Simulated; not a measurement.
# H_i (bond centre, by N) (−1) in a 120-atom cell of Be3N2 (P6_3/mmc)

One charge state (−1) of a hydrogen interstitial in Be3N2 (P6_3/mmc), run in a cell of 120 host atoms with 1 H put in.

Program: an electronic-structure code. Level of theory: plane-wave PAW DFT, PBEsol; relaxation and single points of a defect supercell at fixed charge in a uniform background. Results are calculated unless marked as measured.

## Step 1: The starting structure

The cell holds 121 atoms: 72 Be, 48 N and 1 H. Cell: a = 9.829 Å, b = 9.829 Å, c = 9.710 Å, α = 90.0°, β = 90.0°, γ = 120.0°. It derives from Be3N2 (space group P6_3/mmc). Nearest the centre at fractional (0.500, 0.583, 0.539): H121 at 0.00 Å, Be94 at 0.90 Å, N112 at 0.90 Å, Be42 at 1.82 Å, Be101 at 1.82 Å, Be95 at 2.20 Å, Be6 at 2.20 Å, N54 at 2.20 Å. The cell carries charge −1.

Known beforehand: the electronic dielectric constant, (4.54, 4.54, 5.47), and the static one, (11.71, 11.71, 32.82), from a response run on this crystal (DFPT, PBEsol) at that run's own cell.

The cell's shortest repeat is 9.7 Å.

## Step 2: Relaxing the atoms, PBEsol

Each atom starts 0.05 Å or so off its site in a random direction: a symmetric start keeps its symmetry, and would miss off-centre moves and Jahn–Teller distortions. Forces are taken at one point at (¼, ¼, ¼). The cell holds 1 electron more than the neutral one, with a uniform background that keeps it neutral on the whole.

The input, qm1.relax/input.yaml:

```yaml
crystal:
  lattice:
    - [4.25594168, 2.45716908, 0.0]
    - [-4.25594168, 2.45716908, 0.0]
    - [0.0, 0.0, 9.71005664]
  atoms:
    - { symbol: Be, position: [0.0, 0.66666667, 0.07824696] }
    - { symbol: Be, position: [0.33333333, 0.33333333, 0.07824696] }
    - { symbol: Be, position: [0.66666667, 0.0, 0.07824696] }
    - { symbol: Be, position: [0.0, 0.33333333, 0.57824696] }
    - { symbol: Be, position: [0.33333333, 0.0, 0.57824696] }
    - { symbol: Be, position: [0.66666667, 0.66666667, 0.57824696] }
    - { symbol: Be, position: [0.0, 0.33333333, 0.92175304] }
    - { symbol: Be, position: [0.33333333, 0.0, 0.92175304] }
    - { symbol: Be, position: [0.66666667, 0.66666667, 0.92175304] }
    - { symbol: Be, position: [0.0, 0.66666667, 0.42175304] }
    - { symbol: Be, position: [0.33333333, 0.33333333, 0.42175304] }
    - { symbol: Be, position: [0.66666667, 0.0, 0.42175304] }
    - { symbol: Be, position: [0.0, 0.0, 0.25] }
    - { symbol: Be, position: [0.33333333, 0.66666667, 0.25] }
    - { symbol: Be, position: [0.66666667, 0.33333333, 0.25] }
    - { symbol: Be, position: [0.0, 0.0, 0.75] }
    - { symbol: Be, position: [0.33333333, 0.66666667, 0.75] }
    - { symbol: Be, position: [0.66666667, 0.33333333, 0.75] }
    - { symbol: "N", position: [0.0, 0.0, 0.0] }
    - { symbol: "N", position: [0.33333333, 0.66666667, 0.0] }
    - { symbol: "N", position: [0.66666667, 0.33333333, 0.0] }
    - { symbol: "N", position: [0.0, 0.0, 0.5] }
    - { symbol: "N", position: [0.33333333, 0.66666667, 0.5] }
    - { symbol: "N", position: [0.66666667, 0.33333333, 0.5] }
    - { symbol: "N", position: [0.0, 0.66666667, 0.25] }
    - { symbol: "N", position: [0.33333333, 0.33333333, 0.25] }
    - { symbol: "N", position: [0.66666667, 0.0, 0.25] }
    - { symbol: "N", position: [0.0, 0.33333333, 0.75] }
    - { symbol: "N", position: [0.33333333, 0.0, 0.75] }
    - { symbol: "N", position: [0.66666667, 0.66666667, 0.75] }
  supercell: [2, 2, 1]
  defects:
    - { interstitial: { symbol: H, position: [0.5, 0.583333, 0.539243] } }
total_charge: -1
basis:
  ecutwfc: 420
  xc_grid: 2
hamiltonian:
  xc: pbesol
kpoints:
  mp_grid: { grid: [1, 1, 1], shift: [0.25, 0.25, 0.25] }
scf:
  occupations: { method: fixed }
  max_iter: 60
output:
  forces: true
  charged_corrections:
    epsilon: [4.54, 4.54, 5.47]
    static_epsilon: [11.71, 11.71, 32.82]
relax:
  f_tol: 0.02
  max_steps: 80
  random_displacement: { amplitude: 0.05, seed: 6304 }
checkpoint:
  write: "../qm1.relax.run"
  compress: false
  write_wavefunctions: true
  write_every: 100000
```

Launch:

```
dft run input.yaml --threads 4 --pin off --max-ram 7536MiB --backend cpu --events-out ev --progress --plain --runs-dir out
```

Numbers of over 12 decimals in the logs are rounded to 6 here.

Output:

```text
[... repeated set-up lines and file paths are left out, and long positions are rounded to six places ...]
Engine: dft, aarch64-unknown-linux-gnu
Pseudopotentials: kind: paw
Pseudopotential: Be, paw, valence charge 2, recommended cutoff 420 eV (normal), Be.paw
Pseudopotential: N, paw, valence charge 5, recommended cutoff 420 eV (normal), N.paw
Pseudopotential: H, paw, valence charge 1, recommended cutoff 420 eV (normal), H.paw
Functional definition: PBEsol
  exchange = pbesol_x
  correlation = pbesol_c
Crystal: 121 atoms, lattice volume = 812.349 Å³
Basis set: ecut = 420 eV, 15933 PW (Γ), exchange–correlation on 144×144×144 points (8 copies of the dense FFT grid, shifted against one another)
Bands: 314, of which v1, the nominal top of the filled ones, is band 193 counted from 1 (192 counted from 0)
Symmetry: 1 space group operations
k-points: 1
Non-local potential: Be, projectors of the file, l = 0: 2, l = 1: 2, l = 2: 1
Non-local potential: N, projectors of the file, l = 0: 2, l = 1: 2, l = 2: 1
Non-local potential: H, projectors of the file, l = 0: 2, l = 1: 1
PAW form: soft (Blöchl's): semilocal exchange-correlation on the pseudo side does not see the compensation charge
PAW frozen core: Be, regenerated for the run's functional, and the local potential with it (the file was generated under x = pbe(κ = 0.804, μ = 0.219515), c = pbe(β = 0.066725))
PAW frozen core: N, regenerated for the run's functional, and the local potential with it (the file was generated under x = pbe(κ = 0.804, μ = 0.219515), c = pbe(β = 0.066725))
PAW one-centre angular grid: Be, 110 points (default); XC on 64 Gauss nodes
PAW one-centre angular grid: N, 110 points (default); XC on 64 Gauss nodes
PAW one-centre angular grid: H, 110 points (default); XC on 64 Gauss nodes
Initial density: superposition of atomic densities (neutral atoms scaled as one to the charged cell's electrons: chi_scale 0, normalization atom), corrected by the library's trained network
Initial wavefunctions: pseudopotential atomic-orbital guess
Functional: x = pbesol(κ = 0.804, μ = 0.123457), c = pbesol(β = 0.046)
SCF iter   1: F=—  HF=-24798.823588 eV  |F-HF|=—  |Δ(HF+E_count)|=         —  Δρ=1.52e-2  dr2=1.97e0  ethr=1.77e-3  ⟨swp⟩=6.0  Hψ=1327  notcnv=0  defer=119
preconditioner: auto → Resta (q_TF=auto, 2.410 Å⁻¹)  ε∞=3.7  [insulator: Δε(μ)=0.096 eV  Ē_g=15.449 eV  n_scr=198 (ndim 8)  ℏωp=25.6 eV  f_vac=0.000  ε∞_Penn≈3.7]
SCF iter   2: F=—  HF=-24798.258999 eV  |F-HF|=—  |Δ(HF+E_count)|=   5.65e-1  Δρ=3.67e-3  dr2=1.17e-1  ethr=5.11e-4  ⟨swp⟩=2.0  Hψ=517  notcnv=0  defer=119
SCF iter   3: F=—  HF=-24798.236417 eV  |F-HF|=—  |Δ(HF+E_count)|=   2.26e-2  Δρ=1.83e-3  dr2=2.65e-2  ethr=3.02e-5  ⟨swp⟩=2.0  Hψ=397  notcnv=0  defer=119
SCF iter   4: F=—  HF=-24798.233771 eV  |F-HF|=—  |Δ(HF+E_count)|=   2.65e-3  Δρ=1.30e-3  dr2=2.65e-2  ethr=6.85e-6  ⟨swp⟩=3.0  Hψ=400  notcnv=0  defer=119
SCF iter   5: F=—  HF=-24798.230651 eV  |F-HF|=—  |Δ(HF+E_count)|=   3.12e-3  Δρ=2.65e-4  dr2=8.06e-4  ethr=6.85e-6  ⟨swp⟩=3.0  Hψ=398  notcnv=0  defer=119
SCF iter   6: F=—  HF=-24798.230402 eV  |F-HF|=—  |Δ(HF+E_count)|=   2.49e-4  Δρ=9.61e-5  dr2=6.98e-5  ethr=2.09e-7  ⟨swp⟩=2.0  Hψ=459  notcnv=0  defer=119
SCF iter   7: F=-24798.230396 eV  HF=-24798.230400 eV  |F-HF|=4.12e-6  |Δ(HF+E_count)|=   2.10e-6  Δρ=2.76e-5  dr2=8.07e-6  ethr=2.59e-9  ⟨swp⟩=5.0  Hψ=881  notcnv=0
SCF 1 converged in 7 iterations: F = -24798.230396 eV  dr2 = 8.07e-6
  greatest PAW one-centre occupation: 0.814 electrons in one spin orbital (limit 2), on the N atom at site 111 (counted from 0), in its partial waves of l = 0
relax step   1: F+E_penalty+E_count = -24798.23039563 eV  Δ(F+E_penalty+E_count) = +0.000e0 eV  max|allowed force component| = 1.268e1 eV/Å  Δτ_max = 0.0000 Å  (7 SCF iters, dr2 threshold 1.00e-5 eV, accepted)
[... the SCF cycles and remarks between the steps are left out from here to the last step ...]
relax step   2: F+E_penalty+E_count = -24802.67661144 eV  Δ(F+E_penalty+E_count) = -4.446e0 eV  max|allowed force component| = 7.769e0 eV/Å  Δτ_max = 0.1422 Å  (6 SCF iters, dr2 threshold 1.00e-4 eV, accepted)
relax step   3: F+E_penalty+E_count = -24805.34467105 eV  Δ(F+E_penalty+E_count) = -2.668e0 eV  max|allowed force component| = 3.031e0 eV/Å  Δτ_max = 0.1948 Å  (6 SCF iters, dr2 threshold 1.00e-4 eV, accepted)
relax step   4: F+E_penalty+E_count = -24806.30355498 eV  Δ(F+E_penalty+E_count) = -9.589e-1 eV  max|allowed force component| = 9.663e-1 eV/Å  Δτ_max = 0.1935 Å  (6 SCF iters, dr2 threshold 1.00e-4 eV, accepted)
relax step   5: F+E_penalty+E_count = -24806.74921937 eV  Δ(F+E_penalty+E_count) = -4.457e-1 eV  max|allowed force component| = 1.716e0 eV/Å  Δτ_max = 0.2000 Å  (6 SCF iters, dr2 threshold 9.49e-5 eV, accepted)
relax step   6: F+E_penalty+E_count = -24807.53529030 eV  Δ(F+E_penalty+E_count) = -7.861e-1 eV  max|allowed force component| = 2.457e0 eV/Å  Δτ_max = 0.1952 Å  (6 SCF iters, dr2 threshold 1.00e-4 eV, accepted)
relax step   7: F+E_penalty+E_count = -24808.38399687 eV  Δ(F+E_penalty+E_count) = -8.487e-1 eV  max|allowed force component| = 1.538e0 eV/Å  Δτ_max = 0.1948 Å  (5 SCF iters, dr2 threshold 1.00e-4 eV, accepted)
relax step   8: F+E_penalty+E_count = -24808.78637790 eV  Δ(F+E_penalty+E_count) = -4.024e-1 eV  max|allowed force component| = 8.622e-1 eV/Å  Δτ_max = 0.2000 Å  (5 SCF iters, dr2 threshold 1.00e-4 eV, accepted)
relax step   9: F+E_penalty+E_count = -24808.99486607 eV  Δ(F+E_penalty+E_count) = -2.085e-1 eV  max|allowed force component| = 3.914e-1 eV/Å  Δτ_max = 0.2000 Å  (5 SCF iters, dr2 threshold 1.00e-4 eV, accepted)
relax step  10: F+E_penalty+E_count = -24809.12229346 eV  Δ(F+E_penalty+E_count) = -1.274e-1 eV  max|allowed force component| = 4.830e-1 eV/Å  Δτ_max = 0.2000 Å  (5 SCF iters, dr2 threshold 3.16e-5 eV, accepted)
relax step  11: F+E_penalty+E_count = -24809.24626130 eV  Δ(F+E_penalty+E_count) = -1.240e-1 eV  max|allowed force component| = 3.618e-1 eV/Å  Δτ_max = 0.1949 Å  (5 SCF iters, dr2 threshold 4.81e-5 eV, accepted)
relax step  12: F+E_penalty+E_count = -24809.37387645 eV  Δ(F+E_penalty+E_count) = -1.276e-1 eV  max|allowed force component| = 2.467e-1 eV/Å  Δτ_max = 0.2000 Å  (5 SCF iters, dr2 threshold 7.34e-5 eV, accepted)
relax step  13: F+E_penalty+E_count = -24809.51395537 eV  Δ(F+E_penalty+E_count) = -1.401e-1 eV  max|allowed force component| = 3.643e-1 eV/Å  Δτ_max = 0.1953 Å  (5 SCF iters, dr2 threshold 2.83e-5 eV, accepted)
relax step  14: F+E_penalty+E_count = -24809.73666306 eV  Δ(F+E_penalty+E_count) = -2.227e-1 eV  max|allowed force component| = 4.537e-1 eV/Å  Δτ_max = 0.1953 Å  (5 SCF iters, dr2 threshold 6.17e-5 eV, accepted)
relax step  15: F+E_penalty+E_count = -24809.99168465 eV  Δ(F+E_penalty+E_count) = -2.550e-1 eV  max|allowed force component| = 3.064e-1 eV/Å  Δτ_max = 0.2000 Å  (5 SCF iters, dr2 threshold 1.00e-4 eV, accepted)
relax step  16: F+E_penalty+E_count = -24810.01906645 eV  Δ(F+E_penalty+E_count) = -2.738e-2 eV  max|allowed force component| = 9.823e-2 eV/Å  Δτ_max = 0.0758 Å  (5 SCF iters, dr2 threshold 4.28e-5 eV, accepted)
relax step  17: F+E_penalty+E_count = -24810.02071215 eV  Δ(F+E_penalty+E_count) = -1.646e-3 eV  max|allowed force component| = 2.455e-2 eV/Å  Δτ_max = 0.0186 Å  (5 SCF iters, dr2 threshold 9.92e-7 eV, accepted)
SCF iter   1: F=—  HF=-24810.021004 eV  |F-HF|=—  |Δ(HF+E_count)|=         —  Δρ=2.23e-4  dr2=4.94e-4  ethr=1.46e-6  ⟨swp⟩=5.0  Hψ=584  notcnv=0  defer=119
SCF iter   2: F=—  HF=-24810.020895 eV  |F-HF|=—  |Δ(HF+E_count)|=   1.09e-4  Δρ=1.21e-4  dr2=1.29e-4  ethr=1.28e-7  ⟨swp⟩=2.0  Hψ=323  notcnv=0  defer=119
SCF iter   3: F=—  HF=-24810.020835 eV  |F-HF|=—  |Δ(HF+E_count)|=   5.95e-5  Δρ=4.15e-5  dr2=1.65e-5  ethr=3.33e-8  ⟨swp⟩=2.0  Hψ=346  notcnv=0  defer=113
SCF iter   4: F=—  HF=-24810.021192 eV  |F-HF|=—  |Δ(HF+E_count)|=   3.57e-4  Δρ=9.75e-6  dr2=6.91e-7  ethr=4.27e-9  ⟨swp⟩=2.0  Hψ=389  notcnv=0  defer=113
SCF iter   5: F=-24810.021192 eV  HF=-24810.021192 eV  |F-HF|=3.39e-8  |Δ(HF+E_count)|=   1.23e-7  Δρ=2.81e-6  dr2=5.47e-8  ethr=2.59e-11  ⟨swp⟩=4.0  Hψ=833  notcnv=0
SCF 18 converged in 5 iterations: F = -24810.021192 eV  dr2 = 5.47e-8
relax step  18: F+E_penalty+E_count = -24810.02119201 eV  Δ(F+E_penalty+E_count) = -4.799e-4 eV  max|allowed force component| = 7.919e-3 eV/Å  Δτ_max = 0.0062 Å  (5 SCF iters, accepted)
NSCF: frozen V_eff on 1 k-points
the band table was solved once a step of the walk had ended and its energy, with any forces and stress, was formed, with the checks that follow a solve (1656 applications of the Hamiltonian). They found nothing against the state; [...]
SCF converged after 5 iterations
Free energy (F): -24810.021192 eV
Harris-Foulkes:  -24810.021192 eV  (|F-HF|=3.39e-8)
Internal energy: -24810.021192 eV  (E = F + TS)
E sigma→0 (E₀):  -24810.021192 eV
Fermi energy:    8.370981 eV
--- Per-component energies (eV) ---
  E_band       = 690.794901
  E_kinetic    = 8015.448977
  E_local      = -9722.790977  (includes V_loc(G=0)·N_el)
  E_nonlocal   = 2525.185541
  E_hartree    = 3091.267541
  E_xc         = -4359.982235
  E_vxc        = -5265.388499  (∫ρ·V_xc dr)
  E_paw        = -10023.147467  (= ΣΔE_a)
  E_vpaw       = -1044.203520  (= ΣTr[D̂ρ^β])
  E_aug_tail   = 0.003104  (compensation charges beyond the density's cutoff)
  E_ewald      = -14338.040676
  E_core_change = 2.034999  (= ΣΔE_core)
  E_smearing   = -0.000000  (= −TS)
  E_closure    = -0.000000  (closes the sum)
  E_deformation_potential = -18.724375  (in the stress; not in F)
  Σ components = -24810.021192   (vs F -24810.021192, Δ=0.00e0)
--- Forces (eV/Å), atoms counted from 1 ---
  atom   1  Be     0.00033108    -0.00011131    -0.00446722
  atom   2  Be     0.00042916     0.00074383    -0.00534352
  [... 3 atoms left out ...]
  atom   6  Be    -0.00350878     0.00127708     0.00607720
  [... 35 atoms left out ...]
  atom  42  Be    -0.00042848    -0.00161610    -0.00446035
  [... 11 atoms left out ...]
  atom  54  N     -0.00153469     0.00140063     0.00080049
  [... 39 atoms left out ...]
  atom  94  Be    -0.00252770    -0.00264318     0.00429337
  atom  95  Be     0.00011531     0.00051418     0.00505291
  [... 5 atoms left out ...]
  atom 101  Be     0.00219164    -0.00031874    -0.00665459
  [... 4 atoms left out ...]
  atom 106  Be     0.00290088     0.00031287     0.00237525
  [... 5 atoms left out ...]
  atom 112  N      0.00245439     0.00170754     0.00192855
  atom 113  N      0.00044565     0.00031606    -0.00130429
  [... 7 atoms left out ...]
  atom 121  H      0.00102922     0.00010340    -0.00171022
  max |Σ_I F_I| component: 1.16e-4 eV/Å
--- Charged-cell corrections in eV (Makov–Payne, q = -1.000 e, ε = [11.710, 11.710, 32.820]) ---
  F (periodic)     = -24810.021192  (uncorrected; the corrections below are reported, never added to it)
  E_corr1          = +0.124288  (monopole, q²α_M/2ε̄L, of the cell on which ε is isotropic)
  F Makov-Payne    = -24809.896904  (F + E_corr1; no measured alignment; for a localised charge, not one spread in a band: unchecked)
  no potential alignment in this run, which stands beside a crystal: run the host's input off dft write-host-input, and read the two finished runs by dft place-levels (neither reads a slab, a wire or a sheet, whose cell leaves a vacuum)
--- Band table (eV) ---
  k-point 0: bands = ["-8.2065", "-7.9273", "-7.9153", "-7.8651", [... 306 left out ...] "19.6067", "19.6236", "19.6366", "19.6689"]
--- Relaxed structure (18 steps of the walk, 18 accepted, 0 SCFs on fresh bases) ---
  F+E_penalty+E_count = -24810.02119201 eV   max|allowed force component| = 7.919e-3 eV/Å
  atoms:
    - { symbol: Be, position: [0.000847, 0.330664, 0.078132] }
    - { symbol: Be, position: [0.164559, 0.166908, 0.078126] }
    [... 3 atoms left out ...]
    - { symbol: Be, position: [0.334826, 0.364877, 0.586381] }
    [... 35 atoms left out ...]
    - { symbol: Be, position: [0.335129, 0.501214, 0.413085] }
    [... 11 atoms left out ...]
    - { symbol: N, position: [0.334745, 0.671583, 0.483573] }
    [... 39 atoms left out ...]
    - { symbol: Be, position: [0.471507, 0.637552, 0.586452] }
    - { symbol: Be, position: [0.663925, 0.500859, 0.574039] }
    [... 5 atoms left out ...]
    - { symbol: Be, position: [0.667983, 0.673807, 0.421603] }
    [... 4 atoms left out ...]
    - { symbol: Be, position: [0.501806, 0.500837, 0.774282] }
    [... 5 atoms left out ...]
    - { symbol: N, position: [0.505508, 0.500817, 0.483542] }
    - { symbol: N, position: [0.673109, 0.839190, 0.501331] }
    [... 7 atoms left out ...]
    - { symbol: H, position: [0.335053, 0.501103, 0.629491] }
```

The job ended after 2.8 min (4 threads of Arm Neoverse V2, shared host; peak memory 1.7 GiB; 11 min of CPU time).

The steps of the relaxation:

```tsv
step	energy less that of the first step (eV)	largest force component (eV/Å)
1	0.0000	12.6828
2	-4.4462	7.7695
3	-7.1143	3.0309
4	-8.0732	0.9663
5	-8.5188	1.7161
6	-9.3049	2.4567
7	-10.1536	1.5379
8	-10.5560	0.8622
9	-10.7645	0.3914
10	-10.8919	0.4830
11	-11.0159	0.3618
12	-11.1435	0.2467
13	-11.2836	0.3643
14	-11.5063	0.4537
15	-11.7613	0.3064
16	-11.7887	0.0982
17	-11.7903	0.0245
18	-11.7908	0.0079
```

The atoms that moved most (Å, from the sites as typed, ahead of the random displacement, the mean shift of all atoms taken out):

```tsv
atom	dx	dy	dz	length
H121	-0.703	-1.216	0.879	1.657
Be35	0.267	0.161	0.082	0.323
Be6	-0.255	0.161	0.082	0.313
Be94	0.006	-0.284	0.083	0.296
Be106	0.009	0.012	0.239	0.239
Be48	0.003	0.012	0.239	0.239
Be17	0.006	0.006	0.238	0.238
Be46	0.009	0.011	-0.165	0.165
```

The largest force component ends at 0.0079 eV/Å, within the tolerance of 0.02 eV/Å. The energy fell by 11.79 eV, counted from the randomly displaced start.

Neighbours of H121 at the end:

```tsv
atom	distance (Å)
Be35	1.401
Be6	1.402
Be94	1.405
N118	2.068
N30	2.070
N59	2.071
Be42	2.101
Be106	2.160
Be48	2.161
Be17	2.164
N112	2.195
N54	2.196
N23	2.198
```

[end of part 1 of 3]

[Logs are printed without paths, hosts, clocks, repeated set-up lines and the standing remarks that a program may print on its own settings, such as how far it seeks lower states.]

[Hosts, paths, dates, database ids (printed as entryN), source tags and the programs' standing remarks are cut or masked in the printed files.]

[A defect's name tells the site on which it was built; relaxed atoms can leave that site.]

[For some hosts the program warned that the k-mesh of the response run may be too coarse for force constants and the static dielectric constant; such warnings are not shown here.]
